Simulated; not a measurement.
# Magnetic state of CrTe from several starts

Aim: find out whether CrTe carries moments, and which collinear order costs least.

Calculated with an electronic-structure code; PBEsol with U = 3.5 eV on Cr d; plane-wave spin-polarised DFT, collinear, default PAW files, self-consistent single point.

**What experiment says.**

For CrTe, NiAs-type hexagonal (bulk CrTe grown from CrCl3 and Te, 2 K), “Strong intrinsic room-temperature ferromagnetism in freestanding non-van der Waals ultrathin 2D crystals” (2021, pmc:8478980) gives, by vibrating sample magnetometry: moment (saturation moment per Cr, bulk) about 2.3 μB [saturation magnetization of bulk powder-grown sample converted to moment per Cr].

This is a report of a sequence of runs, with most program output left out.

## 1. The structure

The structure is hexagonal, space group P6_3/mmc (No. 194). Conventional cell: a = 3.981 Å, b = 3.981 Å, c = 6.211 Å, α = 90.00°, β = 90.00°, γ = 120.00°. Nearest to Cr lie 6 Te at 2.77 Å and 2 Cr at 3.11 Å. Nearest to Te lie 6 Cr at 2.77 Å. Farther neighbours and most contacts between anions are not listed.

## 2. Start 1: ferro ++

The first start has every moment pointing the same way.

input.yaml reads:

```yaml
crystal:
  lattice:
    - [3.981, 0.0, 0.0]
    - [-1.9905, 3.4476471325, 0.0]
    - [0.0, 0.0, 6.211]
  atoms:
    - { symbol: Cr, position: [0.0, 0.0, 0.0], spin: 3.0 }
    - { symbol: Cr, position: [0.0, 0.0, 0.5], spin: 3.0 }
    - { symbol: Te, position: [0.3333333333, 0.6666666667, 0.25] }
    - { symbol: Te, position: [0.6666666667, 0.3333333333, 0.75] }
magnetization:
  spin_polarized: true
kpoints:
  mp_grid: { grid: [8, 8, 6] }
hamiltonian:
  xc: pbesol
  hubbard: { sites: [{ species: Cr, l: d, u_eff: 3.5 }] }
scf:
  occupations: { method: fermi_dirac, width: 0.1 }
checkpoint:
  write: ground.run
  compress: false
  write_wavefunctions: false
  write_every: 100000
output:
  write_density: true
  write_potential: true
  elf: true
  volumetric_format: npy
```

On the command line:

```bash
dft run input.yaml --threads 2 --pin off --max-ram 5120MiB --backend cpu --events-out ev --progress --plain --runs-dir out
```

The job ended after 9.2 s (2 threads of Arm Neoverse V2, shared host; peak memory 0.56 GiB).

Site moment by atom:

```tsv
atom	site moment (μB)
Cr1	3.86
Cr2	3.86
Te3	-0.21
Te4	-0.21
```

The run ends ferromagnetic, with moments up to 3.86 μB.

Spin density in the ac plane at fractional y = 0.000, with atoms of Cr within 0.2 Å of it.

Ten even steps from '_' (0.0 e/Å³) to '@' (5.3 e/Å³), each cell a mean:
```
##==..__________________::++
--::____________________..::
____________________________
____________________________
____________________________
____________________________
____________________________
..__________________________
--::____________________..::
%%++..__________________::**
@@++::__________________--##
==--..__________________..--
....______________________..
____________________________
____________________________
____________________________
____________________________
____________________________
....______________________..
++--..__________________::==
@@**::__________________--##
```
Columns run along a (4.0 Å), rows up along c (6.2 Å). Atoms in or near the plane, at fractional coordinates: Cr at (0.00, 0.00), Cr at (0.00, 0.50).

Valence density in the ac plane at fractional y = 0.000, with atoms of Cr within 0.2 Å of it. It is the smooth field of the valence electrons, not physical close to the nuclei.

Ten steps, logarithmic in the rise over the least value, from '_' (0 e/Å³) to '@' (20 e/Å³), each cell a mean:
```
@@%%++::____________..--**%%
##**--..______________::==**
--::..________..______....::
..________..........________
________............________
________............________
....______..........______..
==--....______________..::--
##**==..______________::++##
@@%%**::____________..--##%%
@@%%**::____________..--##@@
%%##==::____________..::++##
++==::..______________..--==
::....____........______....
__________..........________
________............________
__________..........________
::::..______......______..::
++==::..______________..--++
%%##++::____________..--**%%
@@@@**::____________..--##@@
```
Columns run along a (4.0 Å), rows up along c (6.2 Å). Atoms in or near the plane, at fractional coordinates: Cr at (0.00, 0.00), Cr at (0.00, 0.50).

ELF in the ac plane at fractional y = 0.000, with atoms of Cr within 0.2 Å of it. It is the smooth field of the valence electrons, not physical close to the nuclei.

Values, 21 rows by 14 columns, each cell a mean:
```
0.89 0.81 0.54 0.23 0.17 0.22 0.24 0.24 0.24 0.21 0.16 0.30 0.65 0.84
0.72 0.60 0.33 0.17 0.23 0.35 0.40 0.40 0.39 0.32 0.20 0.20 0.43 0.65
0.31 0.24 0.16 0.22 0.39 0.53 0.56 0.56 0.56 0.49 0.34 0.19 0.17 0.27
0.14 0.15 0.20 0.34 0.51 0.59 0.58 0.57 0.59 0.58 0.47 0.29 0.17 0.14
0.17 0.19 0.28 0.43 0.57 0.59 0.56 0.55 0.57 0.60 0.54 0.39 0.24 0.19
0.16 0.19 0.27 0.42 0.56 0.59 0.56 0.55 0.57 0.60 0.53 0.38 0.24 0.18
0.15 0.14 0.19 0.32 0.50 0.59 0.58 0.57 0.59 0.57 0.45 0.27 0.16 0.14
0.38 0.30 0.18 0.20 0.36 0.50 0.54 0.54 0.54 0.46 0.31 0.18 0.20 0.33
0.75 0.64 0.36 0.18 0.22 0.33 0.37 0.38 0.37 0.30 0.19 0.21 0.46 0.68
0.91 0.83 0.56 0.24 0.16 0.21 0.22 0.22 0.22 0.19 0.16 0.32 0.68 0.86
0.93 0.86 0.60 0.26 0.15 0.19 0.19 0.19 0.19 0.18 0.16 0.35 0.71 0.89
0.82 0.73 0.44 0.20 0.19 0.28 0.31 0.32 0.31 0.25 0.17 0.25 0.55 0.76
0.53 0.42 0.22 0.18 0.30 0.44 0.49 0.50 0.49 0.40 0.26 0.17 0.28 0.46
0.19 0.16 0.17 0.28 0.46 0.57 0.58 0.57 0.58 0.54 0.41 0.24 0.15 0.17
0.15 0.17 0.25 0.40 0.55 0.60 0.57 0.56 0.58 0.59 0.51 0.35 0.21 0.16
0.17 0.20 0.29 0.44 0.57 0.59 0.56 0.55 0.57 0.60 0.54 0.39 0.25 0.19
0.14 0.16 0.24 0.39 0.54 0.60 0.57 0.56 0.58 0.59 0.50 0.34 0.20 0.15
0.23 0.19 0.16 0.25 0.43 0.55 0.57 0.57 0.57 0.52 0.38 0.21 0.16 0.20
0.57 0.46 0.24 0.17 0.29 0.43 0.48 0.48 0.47 0.39 0.24 0.17 0.31 0.50
0.86 0.77 0.49 0.21 0.18 0.25 0.28 0.28 0.27 0.23 0.16 0.27 0.60 0.80
0.93 0.87 0.61 0.26 0.15 0.18 0.19 0.18 0.19 0.17 0.16 0.35 0.72 0.89
```
Columns run along a (4.0 Å), rows up along c (6.2 Å). Atoms in or near the plane, at fractional coordinates: Cr at (0.00, 0.00), Cr at (0.00, 0.50).

## 3. Order 2, typed as antiferro q=(0,0,1/2) +−+−

Wavevectors q are in fractions of the reciprocal vectors of the first cell as typed.

Now an order with opposed moments, at the same cutoff and smearing.

To compare like with like, the orbital state of the lowest run so far is carried over.

This order needs a doubled cell of 8 atoms.

input.yaml reads:

```yaml
crystal:
  lattice:
    - [3.981, 0.0, 0.0]
    - [-1.9905, 3.4476471325, 0.0]
    - [0.0, 0.0, 12.422]
  atoms:
    - { symbol: Cr, position: [0.0, 0.0, 0.0], spin: 3.0 }
    - { symbol: Cr, position: [0.0, 0.0, 0.5], spin: -3.0 }
    - { symbol: Cr, position: [0.0, 0.0, 0.25], spin: 3.0 }
    - { symbol: Cr, position: [0.0, 0.0, 0.75], spin: -3.0 }
    - { symbol: Te, position: [0.3333333333, 0.6666666667, 0.125] }
    - { symbol: Te, position: [0.3333333333, 0.6666666667, 0.625] }
    - { symbol: Te, position: [0.6666666667, 0.3333333333, 0.375] }
    - { symbol: Te, position: [0.6666666667, 0.3333333333, 0.875] }
magnetization:
  spin_polarized: true
kpoints:
  mp_grid: { grid: [8, 8, 3] }
hamiltonian:
  xc: pbesol
  hubbard:
    occupation_matrices:
      a0_more:
        matrix:
          - [0.9763, 0.0, 0.0, 0.0, 0.0]
          - [0.0, 0.8836, 0.0, 0.0, -0.0697]
          - [0.0, 0.0, 0.8836, -0.0697, 0.0]
          - [0.0, 0.0, -0.0697, 0.9325, 0.0]
          - [0.0, -0.0697, 0.0, 0.0, 0.9325]
      a0_less:
        matrix:
          - [0.0425, 0.0, 0.0, 0.0, 0.0]
          - [0.0, 0.098, 0.0, 0.0, 0.0468]
          - [0.0, 0.0, 0.098, 0.0468, 0.0]
          - [0.0, 0.0, 0.0468, 0.0662, 0.0]
          - [0.0, 0.0468, 0.0, 0.0, 0.0662]
      a1_more:
        matrix:
          - [0.9763, 0.0, 0.0, 0.0, 0.0]
          - [0.0, 0.8836, 0.0, 0.0, 0.0697]
          - [0.0, 0.0, 0.8836, 0.0697, 0.0]
          - [0.0, 0.0, 0.0697, 0.9325, 0.0]
          - [0.0, 0.0697, 0.0, 0.0, 0.9325]
      a1_less:
        matrix:
          - [0.0425, 0.0, 0.0, 0.0, 0.0]
          - [0.0, 0.098, 0.0, 0.0, -0.0468]
          - [0.0, 0.0, 0.098, -0.0468, 0.0]
          - [0.0, 0.0, -0.0468, 0.0662, 0.0]
          - [0.0, -0.0468, 0.0, 0.0, 0.0662]
    sites:
      - { site: 0, l: d, u_eff: 3.5, starting_ns: [{ spin: up, occupation_matrix: a0_more }, { spin: down, occupation_matrix: a0_less }] }
      - { site: 1, l: d, u_eff: 3.5, starting_ns: [{ spin: up, occupation_matrix: a0_less }, { spin: down, occupation_matrix: a0_more }] }
      - { site: 2, l: d, u_eff: 3.5, starting_ns: [{ spin: up, occupation_matrix: a1_more }, { spin: down, occupation_matrix: a1_less }] }
      - { site: 3, l: d, u_eff: 3.5, starting_ns: [{ spin: up, occupation_matrix: a1_less }, { spin: down, occupation_matrix: a1_more }] }
scf:
  occupations: { method: fermi_dirac, width: 0.1 }
  lower_state_search: "off"
checkpoint:
  write: ground.run
  compress: false
  write_wavefunctions: false
  write_every: 100000
```

The job ended after 17 s (2 threads; peak memory 0.72 GiB; 33 s of CPU time).

Site moment by atom:

```tsv
atom	site moment (μB)
Cr1	3.83
Cr2	-3.83
Cr3	3.83
Cr4	-3.83
Te5	-0.20
Te6	0.20
Te7	0.00
Te8	0.00
```

The run ends antiferromagnetic, with moments up to 3.83 μB, 67.1 meV an atom above the first run in free energy.

## 4. Order 3, typed as antiferro q=(0,1/2,0) +−+−

A self-consistent run from these starting moments shows which magnetic state they lead to.

To compare like with like, the orbital state of the lowest run so far is carried over.

This order needs a doubled cell of 8 atoms.

This run holds the same structure in another cell (b 3.981 → 7.962 Å, c 12.422 → 6.211 Å).

input.yaml, the sections that differ from step 3:

```yaml
crystal:
  lattice:
    - [3.981, 0.0, 0.0]
    - [-3.981, 6.895294265, 0.0]
    - [0.0, 0.0, 6.211]
  atoms:
    - { symbol: Cr, position: [0.0, 0.0, 0.0], spin: 3.0 }
    - { symbol: Cr, position: [0.0, 0.5, 0.0], spin: -3.0 }
    - { symbol: Cr, position: [0.0, 0.0, 0.5], spin: 3.0 }
    - { symbol: Cr, position: [0.0, 0.5, 0.5], spin: -3.0 }
    - { symbol: Te, position: [0.3333333333, 0.3333333334, 0.25] }
    - { symbol: Te, position: [0.3333333333, 0.8333333333, 0.25] }
    - { symbol: Te, position: [0.6666666667, 0.1666666666, 0.75] }
    - { symbol: Te, position: [0.6666666667, 0.6666666666, 0.75] }
kpoints:
  mp_grid: { grid: [8, 4, 6] }
# magnetization, hamiltonian, scf, checkpoint: as in step 3
```

Elapsed: 45 s, on 2 threads; peak memory 1.4 GiB.

Site moment by atom:

```tsv
atom	site moment (μB)
Cr1	3.80
Cr2	-3.80
Cr3	3.80
Cr4	-3.80
Te5	0.04
Te6	-0.04
Te7	-0.04
Te8	0.04
```

The run ends antiferromagnetic, with moments up to 3.80 μB, 98.3 meV an atom above the first run in free energy.

## 5. Start 4: antiferro +−

The density is converged from the given moments; the state reached depends on that start.

To compare like with like, the orbital state of the lowest run so far is carried over.

input.yaml reads:

```yaml
crystal:
  lattice:
    - [3.981, 0.0, 0.0]
    - [-1.9905, 3.4476471325, 0.0]
    - [0.0, 0.0, 6.211]
  atoms:
    - { symbol: Cr, position: [0.0, 0.0, 0.0], spin: 3.0 }
    - { symbol: Cr, position: [0.0, 0.0, 0.5], spin: -3.0 }
    - { symbol: Te, position: [0.3333333333, 0.6666666667, 0.25] }
    - { symbol: Te, position: [0.6666666667, 0.3333333333, 0.75] }
magnetization:
  spin_polarized: true
kpoints:
  mp_grid: { grid: [8, 8, 6] }
hamiltonian:
  xc: pbesol
  hubbard:
    occupation_matrices:
      a0_more:
        matrix:
          - [0.9763, 0.0, 0.0, 0.0, 0.0]
          - [0.0, 0.8836, 0.0, 0.0, -0.0697]
          - [0.0, 0.0, 0.8836, -0.0697, 0.0]
          - [0.0, 0.0, -0.0697, 0.9325, 0.0]
          - [0.0, -0.0697, 0.0, 0.0, 0.9325]
      a0_less:
        matrix:
          - [0.0425, 0.0, 0.0, 0.0, 0.0]
          - [0.0, 0.098, 0.0, 0.0, 0.0468]
          - [0.0, 0.0, 0.098, 0.0468, 0.0]
          - [0.0, 0.0, 0.0468, 0.0662, 0.0]
          - [0.0, 0.0468, 0.0, 0.0, 0.0662]
      a1_more:
        matrix:
          - [0.9763, 0.0, 0.0, 0.0, 0.0]
          - [0.0, 0.8836, 0.0, 0.0, 0.0697]
          - [0.0, 0.0, 0.8836, 0.0697, 0.0]
          - [0.0, 0.0, 0.0697, 0.9325, 0.0]
          - [0.0, 0.0697, 0.0, 0.0, 0.9325]
      a1_less:
        matrix:
          - [0.0425, 0.0, 0.0, 0.0, 0.0]
          - [0.0, 0.098, 0.0, 0.0, -0.0468]
          - [0.0, 0.0, 0.098, -0.0468, 0.0]
          - [0.0, 0.0, -0.0468, 0.0662, 0.0]
          - [0.0, -0.0468, 0.0, 0.0, 0.0662]
    sites:
      - { site: 0, l: d, u_eff: 3.5, starting_ns: [{ spin: up, occupation_matrix: a0_more }, { spin: down, occupation_matrix: a0_less }] }
      - { site: 1, l: d, u_eff: 3.5, starting_ns: [{ spin: up, occupation_matrix: a1_less }, { spin: down, occupation_matrix: a1_more }] }
scf:
  occupations: { method: fermi_dirac, width: 0.1 }
  lower_state_search: "off"
checkpoint:
  write: ground.run
  compress: false
  write_wavefunctions: false
  write_every: 100000
```

The job ended after 9.5 s (2 threads; peak memory 0.58 GiB).

The run ends antiferromagnetic, with moments up to 3.81 μB, 132 meV an atom above the first run in free energy.

## 6. Energies of the orders

Lowest of the starts tried; no proof of the ground state. Ranking, by row:

```tsv
typed order	final state	order kept	energy over the lowest (meV an atom)	energy (meV a magnetic atom)	largest moment (μB)	net moment (μB a cell)	atoms
ferro ++	ferromagnetic	yes	0	0	3.861	8.001	4
antiferro q=(0,0,1/2) +-+-	antiferromagnetic	yes	67.07	134.1	3.833	0	8
antiferro q=(0,1/2,0) +-+-	antiferromagnetic	yes	98.31	196.6	3.803	0	8
antiferro +-	antiferromagnetic	yes	132.5	265	3.805	0	4
```

## 7. Against a Heisenberg model

Couplings from a run on the lowest state (constrained moments), the nearest shells, then any above a tenth of the largest J:

```tsv
pair	distance (Å)	mean J (meV)	range within the shell (meV)
Cr–Cr	3.11	-11.5	0
Cr–Cr	3.98	3.02	0
Cr–Cr	5.05	5.73	0
Cr–Cr	6.21	1.13	0
Cr–Cr	6.90	0.0944	0
Cr–Cr	7.38	0.877	0
Cr–Cr	7.56	0.461	0
Cr–Cr	7.96	0.258	0
Cr–Cr	9.28	0.870	1.5
```

With E = −Σ J e·e over ordered pairs, summed pair by pair out to 11.59 Å, the orders cost (meV a magnetic atom):

```tsv
typed order	self-consistent	from the couplings
ferro ++	0.0	0.0
antiferro q=(0,0,1/2) +-+-	134.1	107.3
antiferro q=(0,1/2,0) +-+-	196.6	153.7
antiferro +-	265.0	110.0
```

## 8. What came out

```yaml
lowest_state_found: ferromagnetic (typed ferro ++)
largest_site_moment_in_that_state: 3.86 μB
net_moment_a_cell_in_that_state: 8 μB
next_state: antiferromagnetic, 134 meV a magnetic atom higher
```

What this shows: Of the runs that finished, the ferromagnetic state from the start «ferro ++» lies lowest, with moments up to 3.86 μB, 134 meV a magnetic atom below the next, an antiferromagnetic state. The moments on Cr change by no more than 2 % between the orders, so they keep their size. The couplings rank the orders otherwise than the self-consistent runs; why was not tested.

**Limits.** Only free energies at a smearing of 0.1 eV are compared; with states at the Fermi level the differences shift at zero width. Only 4 distinct end states were reached, which is no proof of the ground state: further patterns and wavevectors are not in the ranking. Computed site moments are spin alone, and a bulk measurement is set against the net moment of the parallel state; measured ones hold the orbital part as well. The cell is a database entry; whether it is the phase that this substance takes at low temperature was not checked, so the results belong to this structure alone. This state has no gap, for one spin at least. Whether the real crystal is a metal was not checked: correlation or a distortion that this level or cell lacks can open a gap in such compounds, and a U can create order in a metal.

Computed beside measured:

```
                                     quantity  measured  PBEsol with U = 3.5 eV on Cr d
moment (net of the parallel state, a Cr) (μB)       2.3                  4.00 (+73.9 %)
```

Measured values from pmc:8478980 (2021).

How well it matches: The moment is off by +73.9 %. No cell relaxation is part of this session.

[Logs and program files are shortened in this print: banners, set-up blocks, solver, clock and traceback lines can be left out without a mark of their own.]

[Logs are printed without paths, hosts, clocks, repeated set-up lines and the standing remarks that a program may print on its own settings, such as how far it seeks lower states.]

[Hosts, paths, dates, database ids (printed as entryN), source tags and the programs' standing remarks are cut or masked in the printed files.]

[Where a cell is said to come from a database of computed structures, the database is the Materials Project.]
